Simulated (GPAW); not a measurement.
An input for GPAW 26.7.0 (PtS2 (P-3m1)):

```python
import json
import numpy as np
from gpaw.mpi import world
from gpaw.hybrids.energy import non_self_consistent_energy
from gpaw.xc.rpa import RPACorrelation

exx = non_self_consistent_energy('full.gpw', 'EXX')
ecut = [144.0, 168.0, 192.0, 216.0, 240.0]
rpa = RPACorrelation('full.gpw', ecut=ecut, nfrequencies=10, skip_gamma=False, txt='rpa.txt')
res = {'exx_terms': exx, 'ec': rpa.calculate()}

if world.rank == 0:
    with open('result.json', 'w') as f:
        json.dump(res, f, default=lambda x: x.tolist())
```

```sh
mpirun -n 4 gpaw python run.py
```

The stored states that it reads are on a 3×3×2 mesh. It takes space group P-3m1 (No. 164, trigonal). Conventional cell: a = 3.549 Å, b = 3.549 Å, c = 6.996 Å, α = 90.00°, β = 90.00°, γ = 120.00°. Nearest to Pt lie 6 S at 2.56 Å. Nearest to S lie 3 Pt at 2.56 Å. Farther neighbours and most contacts between anions are not listed.

Question: Estimate wall time and host memory on 4 MPI ranks of Arm Neoverse V2, shared host.

It took 4.4 min; on shared hardware allow 2.2 min to 8.8 min. Peak host memory was 2.0 GiB.

[Paths, hosts, dates, memory and timing lines, banners, echoed tables and standing remarks are left out of the program output.]

[Logs are printed without paths, hosts, clocks, repeated set-up lines and the standing remarks that a program may print on its own settings, such as how far it seeks lower states.]

[Runs of the session that timed out or met a known fault of the program may be left out.]

[Hosts, paths, dates, database ids (printed as entryN), source tags and the programs' standing remarks are cut or masked in the printed files.]
